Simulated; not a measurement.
# BAs (F-43m): stress along the axis against strain, fitted and tested on a withheld row

System: BAs (F-43m), 1 B and 1 As in the cell. From the study “BAs (F-43m): modes against uniaxial strain along [110]”.

Method: DFT PBE, scalar-relativistic, plane waves, PAW; PAW set soft_1. Settings shared by all rows: cutoff 420 eV. Only the zone centre was solved, so an instability at another wavevector cannot show here.

Stress is positive in compression; energies are extrapolated to zero smearing, and E0 is that at rest; the edges not held and the atoms are relaxed in each cell.

Results; the value marked ? is withheld:

```
strain (%)  stress along the axis (GPa)
        -4                            ?
        -3                         9.69
        -2                         6.27
        -1                         3.04
         0                         0.00
         1                        -2.86
         2                        -5.55
         3                        -8.07
         4                       -10.43
```

Q: What stress along the axis should the row at strain = -4 % hold? Fit a suitable law to the other rows.

**Law.** Hooke's law makes the stress proportional to the strain at first, and higher-order elasticity bends the line, so a cubic is fitted; stress is positive in compression. In symbols, σ = c0 + c1 x + c2 x² + c3 x³, x in %, with stress along the axis in GPa.

**Fit.** Least squares on 8 rows gives c0 = -6.4935e-5, c1 = -2.9502, c2 = 0.090022 and c3 = -0.0010859.

```
strain (%)  computed      fit  computed − fit
        -3      9.69    9.690           0.000
        -2      6.27    6.269           0.001
        -1      3.04    3.041          -0.001
         0      0.00    0.000           0.000
         1     -2.86   -2.861           0.001
         2     -5.55   -5.549          -0.001
         3     -8.07   -8.070           0.000
         4    -10.43  -10.430           0.000
```

The slope at zero strain gives a Young’s modulus of −100 c1 = 295 GPa along [110].

**Prediction.** At strain = -4 % the law predicts 13.311 GPa. The computed value is 13.31 GPa, within one unit of its last digit of the prediction. The row lies beyond the fitted rows, so this is an extrapolation. The miss is of the size of the rounding of the printed values.

Wall times in the study that this comes from, which may hold more runs than are used here (PBE, BAs, 2 atoms, cutoff 420 eV), all on 4 threads of Arm Neoverse V2, shared host:

| run | k-mesh | runs | wall time |
| --- | --- | --- | --- |
| cell relaxation | 10×10×10 | 1 | 2.1 s |
| cell relaxation | 12×12×12 | 9 | 2.5 to 12 s each |
| DFPT phonons | 12×12×12 | 9 | 15 to 19 s each |

[Logs are printed without paths, hosts, clocks, repeated set-up lines and the standing remarks that a program may print on its own settings, such as how far it seeks lower states.]

[Hosts, paths, dates, database ids (printed as entryN), source tags and the programs' standing remarks are cut or masked in the printed files.]
